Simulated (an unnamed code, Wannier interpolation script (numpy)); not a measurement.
## Strain and the Hall conductivities of MgCd

How sensitive is the Hall response of MgCd to the lattice?

Program: the unnamed code. Level of theory: PBE, plane waves, spinors with spin–orbit coupling; Wannier interpolation. Results are calculated unless marked as measured.

**1. The structure**

Symmetry: P-6m2, No. 187, hexagonal system. Conventional cell: a = 3.168 Å, b = 3.168 Å, c = 4.933 Å, α = 90.00°, β = 90.00°, γ = 120.00°. Nearest to Mg lie 6 Cd at 3.07 Å and 6 Mg at 3.17 Å. Cd has 6 Mg at 3.07 Å and 6 Cd at 3.17 Å nearest. Farther neighbours are not listed.

The cell is taken from the Materials Project. The cell comes from a database of computed structures and need not be a phase that has been made.

**2. SCF on spinors, the unnamed code**

A spin Hall current needs spin–orbit coupling here, so the states are spinors from the start. The run fixes the density and the energy scale for the windows of the Wannier step. A path through the zone is solved too, as a test for the model.

The input, input.yaml:

```yaml
crystal:
  lattice:
    - [3.1683433361, 0.0, 0.0]
    - [-1.5841716681, 2.743865817, 0.0]
    - [0.0, 0.0, 4.93269306]
  atoms:
    - { symbol: Mg, position: [0.0, 0.0, 0.5] }
    - { symbol: Cd, position: [0.66666667, 0.33333333, 0.0] }
kpoints:
  mp_grid: { grid: [8, 8, 4] }
  band_path:
    path:
      - [0.0, 0.0, 0.0]
      - [0.5, 0.0, 0.0]
      - [0.3333333333, 0.3333333333, 0.0]
      - [0.0, 0.0, 0.0]
      - [0.0, 0.0, 0.5]
      - [0.5, 0.0, 0.5]
    npoints: 15
scf:
  occupations: { method: fermi_dirac, width: 0.05 }
  n_extra_bands: 14
  max_iter: 120
hamiltonian:
  xc: pbe
magnetization:
  noncollinear: true
  spin_orbit: true
output:
  write_bands: true
  eigenvalues: true
checkpoint:
  write: ck
```

Command:

```sh
$ dft run input.yaml --threads 4 --pin off --max-ram 9216MiB --backend cpu --events-out ev --progress --plain --runs-dir out
```

Numbers of over 12 decimals in the logs are rounded to 6 here.

What it wrote:

```text
scf.n_extra_bands = 14 over 30 filled bands (N_el = 30.0): the run solves 44 bands
Engine: dft, x86_64-unknown-linux-gnu
Pseudopotentials: kind: paw_fr
Pseudopotential: Mg, paw_fr, valence charge 10, recommended cutoff 420 eV (normal), Mg.paw#standard-fr
Pseudopotential: Cd, paw_fr, valence charge 20, recommended cutoff 420 eV (normal), Cd.paw#standard-fr
Functional definition: PBE
[...]
k-point 0: bands = [... 26 lower, 2.3715, 2.3715, 8.6714, 8.6714, 9.8154, 9.8154, 21.1856, 21.1856, ... 10 higher]
  k-point 1: bands = [... 26 lower, 2.7809, 2.7809, 6.3236, 6.3236, 12.8351, 12.8351, 21.4622, 21.4622, ... 10 higher]
  k-point 2: bands = [... 26 lower, 3.6706, 3.6706, 4.6180, 4.6180, 16.1431, 16.1431, 17.9787, 17.9787, ... 10 higher]
  k-point 29: bands = [... 26 lower, 9.9542, 9.9729, 10.1228, 10.1367, 10.3671, 10.3815, 11.4788, 11.4797, ... 10 higher]
[key lines of the parts left out:]
SCF converged after 7 iterations
Magnetization: |M| = 0.0000 μB,  M = (+0.0000, +0.0000, +0.0000) μB
Free energy (F): -10181.113830 eV
Fermi energy:    10.639097 eV
```

It took 4.8 s on 4 threads of Intel Xeon Platinum 8488C (Sapphire Rapids), shared host; peak memory 0.54 GiB.

Numbers from this step:

* Fermi energy: 10.64 eV

The run, held to time reversal, converged; its Fermi energy lies at 10.64 eV on this program's zero.

**3. Wannier functions**

Hall sums need up to millions of k-points, far too many to solve directly. Wannier functions carry the Hamiltonian from a coarse mesh to any point. States in the frozen window are kept exactly on the mesh, and the wide outer window gives the s and p orbitals states to project on.

Trial orbitals: Mg 3s, Mg 3p, Cd 5s, Cd 5p and Cd 4d (26 spinor functions). The windows are counted from the Fermi energy of the run before: outer to 32.2 eV above it, frozen to 3.0 eV.

input.yaml, the sections that differ from step 2:

```yaml
kpoints:
  mp_grid: { grid: [8, 8, 4] }
checkpoint:
  read: ck
output:
  wannier:
    kmesh: [5, 5, 3]
    projections:
      - { species: Mg, l: s, shell: 3 }
      - { species: Mg, l: p, shell: 3 }
      - { species: Cd, l: s, shell: 5 }
      - { species: Cd, l: p, shell: 5 }
      - { species: Cd, l: d, shell: 4 }
    seedname: w
    disentanglement: { window: [0.81, 42.87], frozen_window: [0.81, 13.64] }
# crystal, scf, hamiltonian, magnetization: as in step 2
```

What it wrote:

```text
Mg: the file doesn't list 3p, so it is added from the neutral free atom; the dataset's partial waves leave at most 1.8e-2 of an orbital's norm unspanned inside its sphere
Cd: the file doesn't list 5p, so it is added from the neutral free atom; the dataset's partial waves leave at most 1.4e-2 of an orbital's norm unspanned inside its sphere
[...]
Crystal: 2 atoms, lattice volume = 42.882 Å³
[...]
k-point 0: bands = [... 26 lower, 2.3715, 2.3715, 8.6714, 8.6714, 9.8154, 9.8154, 21.1856, 21.1856, ... 10 higher]
  k-point 1: bands = [... 26 lower, 2.7809, 2.7809, 6.3236, 6.3236, 12.8351, 12.8351, 21.4622, 21.4622, ... 10 higher]
  k-point 2: bands = [... 26 lower, 3.6706, 3.6706, 4.6180, 4.6180, 16.1431, 16.1431, 17.9787, 17.9787, ... 10 higher]
  k-point 29: bands = [... 26 lower, 9.9542, 9.9729, 10.1228, 10.1367, 10.3671, 10.3815, 11.4788, 11.4797, ... 10 higher]
[key lines of the parts left out:]
SCF converged after 2 iterations
Magnetization: |M| = 0.0000 μB,  M = (+0.0000, +0.0000, +0.0000) μB
Free energy (F): -10181.113830 eV
Fermi energy:    10.639096 eV
```

Run time: 12 s. Hardware: 4 threads; peak memory 0.67 GiB; 34 s of CPU time.

The run wrote the overlaps, projections and energies for the next step.

**4. Interpolation on dense meshes**

The spin Berry curvature peaks sharply where spin–orbit coupling splits states near the Fermi energy, so the sum is repeated on finer meshes, and a temperature smooths the occupation step.

A script picks the subspace from the projections, lowers the spread by a short descent, and takes spin and orbital operators from the orthonormalised projections. Pairs of states closer than 0.02 eV are damped in the spin and orbital sums (the key broadening serves the optics alone). Meshes are rounded to multiples of the Wannier mesh, and the results are averaged over the point group, which imposes its zeros and equalities. The tops of the windows are set anew from the energies on the Wannier mesh. The key l_leaves_out drops the listed p shells from the orbital operator. 

The input, berry.in:

```
seed = w
model = projections
fermi_energy = 10.63910
temperature = 300
threads = 4
electrons = 14
meshes = 35 35 21  75 75 45  110 110 66
reduce_mesh = true
outer_window = 0.81 42.27
frozen_window = 0.81 13.64
subspace_iterations = 15
spread_steps = 150
start = atomic
l_leaves_out = 2 4  # p shells of the metals
broadening = 0.1
plane = -0.5 -0.5 -0.0  1 0 0  0 1 0
plane_points = 61
node_window = 0.2
node_mesh = 14
bands_file = bands.tsv
path = 0 0 0  0.5 -0 0  0.33333333 0.33333333 0  0 0 0  0 0 0.5  0.5 -0 0.5
check_window = 1.5
```

Command:

```sh
$ python berry.py berry.in
```

What it wrote:

```text
Wannier interpolation of Berry-phase quantities

 bands 82, functions 26, k-points 75 (5 5 3), neighbours 8
 states in the outer window: 58 to 64; frozen: 14 to 20
 subspace: Omega_I = 24.6534 A^2 after 15 iterations; least singular value of the projections 1.46e-01; spread descent 150 steps; share on the trial orbitals 0.9873
 total spread 32.5452 A^2
   n      centre (A)                     spread (A^2)
   1    0.6545   -0.3902    2.6326     1.6857
   2    0.6636   -0.3831    2.6266     1.6820
   3    0.0015    0.0010    1.9533     1.7313
   4   -0.0020    0.0010    1.9631     1.7369
   5   -0.6665   -0.3722    2.6305     1.6838
   6   -0.6616   -0.3827    2.6293     1.6822
[...]
sums are averaged over 24 operations of the point group (12 with time reversal)
 Fermi level of the model for 14 electrons at 300 K: 10.4416 eV (-198 meV from the typed one)

 bands on the path within 1.5 eV of the Fermi level: miss against the run's own, r.m.s. 161.9 meV, largest 511 meV (287 levels)
 model ready after 22 s

 anomalous Hall conductivity at the Fermi level (S/cm)
   mesh            T = 0: yz          zx          xy    |  T: yz          zx          xy       seconds   points summed
   35   35   21          0.0         0.0         0.0  |         0.0         0.0         0.0      15.5     25725
   75   75   45          0.0         0.0         0.0  |         0.0         0.0         0.0       7.6     16200
  110  110   66          0.0         0.0         0.0  |         0.0         0.0         0.0      19.6     46800
 mesh 35 35 21: spin Hall z:xy x:yz y:zx    -118.3      -0.7       2.9; orbital      43.4     105.1      62.8; Nernst   0.000   0.000   0.000
 mesh 75 75 45: spin Hall z:xy x:yz y:zx    -180.6      -4.7      71.4; orbital      47.1     100.3      57.4; Nernst   0.000   0.000   0.000
 mesh 110 110 66: spin Hall z:xy x:yz y:zx    -170.1      -8.6      64.7; orbital      46.5     100.1      57.3; Nernst   0.000   0.000   0.000
 largest part removed by the averaging on the shifted mesh 35 35 21 (noise of model and mesh): ahc 33, shc 37, ohc 7

 at the Fermi level, T = 300 K: states below 14.000, density of states 0.601 /eV a cell
[...]
plasma energies xx yy zz (eV):    7.087    7.087    7.990
[...]
spin Hall conductivity ((hbar/e) S/cm); rows current, columns field
   x         0.0        0.0        0.0
             0.0        0.0       -8.6
             0.0      -64.7        0.0
   y         0.0        0.0        8.6
             0.0        0.0        0.0
            64.7        0.0        0.0
   z         0.0     -170.1        0.0
           170.1        0.0        0.0
             0.0        0.0        0.0
 orbital (atom-centred) Hall conductivity ((hbar/e) S/cm); rows current, columns field
   x         0.0        0.0        0.0
             0.0        0.0      100.1
             0.0      -57.3        0.0
   y         0.0        0.0     -100.1
             0.0        0.0        0.0
            57.3        0.0        0.0
   z         0.0       46.5        0.0
           -46.5        0.0        0.0
             0.0        0.0        0.0
[...]
curvature map on 61 x 61 points: largest |Omega| x y z (A^2)       37.2      534.3       21.8

 touching points of neighbouring bands within 0.2 eV: 6 found (1 s; the search isn't exhaustive)
    k (fractional)              lower band  E-EF (eV)  Chern number
  -0.2003   0.0049  -0.0002       15       0.033 line or unresolved
   0.0000  -0.2000   0.0000       15       0.045 line or unresolved
   0.2000  -0.2000   0.0000       15       0.045 line or unresolved
  -0.1948   0.1870   0.0010       15      -0.005 line or unresolved
   0.0288  -0.4549   0.4832       15       0.048 line or unresolved
   0.3657   0.3113   0.4416       13      -0.154 line or unresolved

 done after 68 s
```

The job ended after 69 s (4 threads; peak memory 0.35 GiB).

The model misses the run's bands near the Fermi energy by more than 50 meV r.m.s. or 400 meV, so its sums are not taken as properties.

Read from the output:

```
least singular value of the projections            : 0.1455
miss along the path near the Fermi energy, r.m.s.  : 0.1619 eV
miss along the path near the Fermi energy, largest : 0.5114 eV
```

**5. SCF on spinors, the unnamed code**

The cell is changed (volume strain +0.030, counted from the unstrained cell), and the chain is run anew.

The cell differs from the one that the last finished run ended in (a 3.168 → 3.200 Å, b 3.168 → 3.200 Å, c 4.933 → 4.982 Å).

input.yaml, the sections that differ from step 3:

```yaml
crystal:
  lattice:
    - [3.19971511, 0.0, 0.0]
    - [-1.59985756, 2.77103457, 0.0]
    - [0.0, 0.0, 4.98153478]
  atoms:
    - { symbol: Mg, position: [0.0, 0.0, 0.5] }
    - { symbol: Cd, position: [0.66666667, 0.33333333, 0.0] }
kpoints:
  mp_grid: { grid: [8, 8, 4] }
  band_path:
    path:
      - [0.0, 0.0, 0.0]
      - [0.4999999998, -8.0e-10, 0.0]
      - [0.3333333332, 0.3333333327, 0.0]
      - [0.0, 0.0, 0.0]
      - [0.0, 0.0, 0.5]
      - [0.4999999998, -8.0e-10, 0.5]
    npoints: 15
output:
  write_bands: true
  eigenvalues: true
checkpoint:
  write: ck
# scf, hamiltonian, magnetization: as in step 3
```

Command:

```sh
$ dft run input.yaml --threads 4 --pin off --max-ram 9216MiB --backend cpu --events-out ev --progress --plain --runs-dir out
```

What it wrote:

```text
[...]
Crystal: 2 atoms, lattice volume = 44.169 Å³
Basis set: ecut = 420 eV, 881 PW (Γ)
Bands: 44, of which v1, the nominal top of the filled ones, is band 30 counted from 1 (29 counted from 0)
Symmetry: 12 space group operations + 12 with time reversal
[...]
k-points: 30 of 256 (time reversal used)
Projection manifold: j_resolved (fully-relativistic pseudo-atomic orbitals)
[...]
k-point 0: bands = [... 26 lower, 2.1403, 2.1403, 8.3408, 8.3408, 9.3764, 9.3764, 20.5960, 20.5960, ... 10 higher]
  k-point 1: bands = [... 26 lower, 2.5389, 2.5389, 6.0054, 6.0054, 12.3791, 12.3791, 20.8671, 20.8671, ... 10 higher]
  k-point 2: bands = [... 26 lower, 3.4061, 3.4061, 4.3353, 4.3353, 15.6675, 15.6675, 17.3918, 17.3918, ... 10 higher]
  k-point 29: bands = [... 26 lower, 9.5768, 9.6007, 9.6962, 9.6993, 9.9893, 9.9972, 11.0461, 11.0461, ... 10 higher]
[key lines of the parts left out:]
SCF converged after 7 iterations
Magnetization: |M| = 0.0000 μB,  M = (+0.0000, +0.0000, +0.0000) μB
Free energy (F): -10181.119077 eV
Fermi energy:    10.204529 eV
```

The job ended after 4.8 s (4 threads; peak memory 0.54 GiB).

Read from the output:

```
Fermi energy : 10.20 eV
```

The run, held to time reversal, converged; its Fermi energy lies at 10.20 eV on this program's zero.

**6. Wannier functions**

The Wannier step is made anew for this run.

Trial orbitals: Mg 3s, Mg 3p, Cd 5s, Cd 5p and Cd 4d (26 spinor functions). The windows are counted from the Fermi energy of the run before: outer to 31.6 eV above it, frozen to 3.0 eV.

input.yaml, the sections that differ from step 5:

```yaml
kpoints:
  mp_grid: { grid: [8, 8, 4] }
checkpoint:
  read: ck
output:
  wannier:
    kmesh: [5, 5, 3]
    projections:
      - { species: Mg, l: s, shell: 3 }
      - { species: Mg, l: p, shell: 3 }
      - { species: Cd, l: s, shell: 5 }
      - { species: Cd, l: p, shell: 5 }
      - { species: Cd, l: d, shell: 4 }
    seedname: w
    disentanglement: { window: [0.5, 41.81], frozen_window: [0.5, 13.2] }
# crystal, scf, hamiltonian, magnetization: as in step 5
```

What it wrote:

```text
[...]
Crystal: 2 atoms, lattice volume = 44.169 Å³
Basis set: ecut = 420 eV, 881 PW (Γ)
Bands: 44, of which v1, the nominal top of the filled ones, is band 30 counted from 1 (29 counted from 0)
Symmetry: 12 space group operations + 12 with time reversal
[...]
k-points: 30 of 256 (time reversal used)
Projection manifold: j_resolved (fully-relativistic pseudo-atomic orbitals)
[...]
k-point 0: bands = [... 26 lower, 2.1403, 2.1403, 8.3408, 8.3408, 9.3764, 9.3764, 20.5960, 20.5960, ... 10 higher]
  k-point 1: bands = [... 26 lower, 2.5389, 2.5389, 6.0054, 6.0054, 12.3791, 12.3791, 20.8671, 20.8671, ... 10 higher]
  k-point 2: bands = [... 26 lower, 3.4061, 3.4061, 4.3353, 4.3353, 15.6675, 15.6675, 17.3918, 17.3918, ... 10 higher]
  k-point 29: bands = [... 26 lower, 9.5768, 9.6007, 9.6962, 9.6993, 9.9893, 9.9972, 11.0461, 11.0461, ... 10 higher]
[key lines of the parts left out:]
SCF converged after 2 iterations
Magnetization: |M| = 0.0000 μB,  M = (+0.0000, +0.0000, +0.0000) μB
Free energy (F): -10181.119077 eV
Fermi energy:    10.204529 eV
```

It took 10 s on 4 threads; peak memory 0.69 GiB; 29 s of CPU time.

The run wrote the overlaps, projections and energies for the next step.

**7. Berry-phase sums**

The script again builds its own model from the overlaps and sums it.

The input, berry.in:

```
seed = w
model = projections
fermi_energy = 10.20453
temperature = 300
threads = 4
electrons = 14
meshes = 35 35 21  75 75 45  110 110 66
reduce_mesh = true
outer_window = 0.5 41.27
frozen_window = 0.5 13.20
subspace_iterations = 15
spread_steps = 150
start = atomic
broadening = 0.1
plane = -0.5 -0.0 -0.5  1 0 0  0 0 1
plane_points = 61
node_window = 0.2
node_mesh = 14
bands_file = bands.tsv
path = 0 0 0  0.5 -8e-10 0  0.33333333 0.33333333 0  0 0 0  0 0 0.5  0.5 -8e-10 0.5
check_window = 1.5
```

Command:

```sh
$ python berry.py berry.in
```

What it wrote:

```text
Wannier interpolation of Berry-phase quantities

 bands 82, functions 26, k-points 75 (5 5 3), neighbours 8
 states in the outer window: 58 to 64; frozen: 14 to 20
 subspace: Omega_I = 24.9117 A^2 after 15 iterations; least singular value of the projections 1.51e-01; spread descent 150 steps; share on the trial orbitals 0.9875
 total spread 32.6188 A^2
   n      centre (A)                     spread (A^2)
   1   -0.6614   -0.3808    2.3241     1.7067
   2   -0.6599   -0.3789    2.3226     1.7088
   3    0.0002    0.0000    3.0079     1.7547
   4    0.0006   -0.0002    3.0145     1.7505
   5    0.6609   -0.3819    2.3234     1.7060
   6    0.6595   -0.3813    2.3198     1.7063
[...]
sums are averaged over 24 operations of the point group (12 with time reversal)
 Fermi level of the model for 14 electrons at 300 K: 10.0295 eV (-175 meV from the typed one)

 bands on the path within 1.5 eV of the Fermi level: miss against the run's own, r.m.s. 151.6 meV, largest 488 meV (296 levels)
 model ready after 16 s

 anomalous Hall conductivity at the Fermi level (S/cm)
   mesh            T = 0: yz          zx          xy    |  T: yz          zx          xy       seconds   points summed
   35   35   21          0.0         0.0         0.0  |         0.0         0.0         0.0      14.2     25725
   75   75   45          0.0         0.0         0.0  |         0.0         0.0         0.0      12.1     16200
  110  110   66          0.0         0.0         0.0  |         0.0         0.0         0.0      20.9     46800
 mesh 35 35 21: spin Hall z:xy x:yz y:zx     -90.5     -21.0       4.3; orbital    -229.2    -675.7    -210.0; Nernst   0.000   0.000   0.000
 mesh 75 75 45: spin Hall z:xy x:yz y:zx    -137.5     -12.4      20.1; orbital    -219.0    -669.9    -260.2; Nernst   0.000   0.000   0.000
 mesh 110 110 66: spin Hall z:xy x:yz y:zx    -124.9     -17.5      17.9; orbital    -228.3    -670.2    -245.7; Nernst   0.000   0.000   0.000
 largest part removed by the averaging on the shifted mesh 35 35 21 (noise of model and mesh): ahc 112, shc 54, ohc 48

 at the Fermi level, T = 300 K: states below 14.000, density of states 0.636 /eV a cell
[...]
plasma energies xx yy zz (eV):    7.219    7.219    8.129
[...]
spin Hall conductivity ((hbar/e) S/cm); rows current, columns field
   x         0.0        0.0        0.0
             0.0        0.0      -17.5
             0.0      -17.9        0.0
   y         0.0        0.0       17.5
             0.0        0.0        0.0
            17.9        0.0        0.0
   z         0.0     -124.9        0.0
           124.9        0.0        0.0
             0.0        0.0        0.0
 orbital (atom-centred) Hall conductivity ((hbar/e) S/cm); rows current, columns field
   x         0.0        0.0        0.0
             0.0        0.0     -670.2
             0.0      245.7        0.0
   y         0.0        0.0      670.2
             0.0        0.0        0.0
          -245.7        0.0        0.0
   z         0.0     -228.3        0.0
           228.3        0.0        0.0
             0.0        0.0        0.0
[...]
curvature map on 61 x 61 points: largest |Omega| x y z (A^2)       33.6       59.1        5.0

 touching points of neighbouring bands within 0.2 eV: 4 found (1 s; the search isn't exhaustive)
    k (fractional)              lower band  E-EF (eV)  Chern number
  -0.0109   0.0140   0.0754       15       0.100 line or unresolved
   0.0000  -0.2000   0.0000       15       0.013 line or unresolved
   0.2000  -0.2000   0.0000       15       0.013 line or unresolved
  -0.2000   0.2000   0.0000       15       0.013 line or unresolved

 done after 66 s
```

It took 67 s on 4 threads; peak memory 0.35 GiB; 3.3 min of CPU time.

The model misses the run's bands near the Fermi energy by more than 50 meV r.m.s. or 400 meV, so its sums are not taken as properties.

This step gave:

```
least singular value of the projections            : 0.1510
miss along the path near the Fermi energy, r.m.s.  : 0.1516 eV
miss along the path near the Fermi energy, largest : 0.4884 eV
```

(Part 1 of 2 ends here.)

[Logs and program files are shortened in this print: banners, set-up blocks, solver, clock and traceback lines can be left out without a mark of their own.]

[Logs are printed without paths, hosts, clocks, repeated set-up lines and the standing remarks that a program may print on its own settings, such as how far it seeks lower states.]

[Hosts, paths, dates, database ids (printed as entryN), source tags and the programs' standing remarks are cut or masked in the printed files.]

[Where a cell is said to come from a database of computed structures, the database is the Materials Project.]

[Lattice constants of own cells that a recipe calls measured were typed without a cited source.]
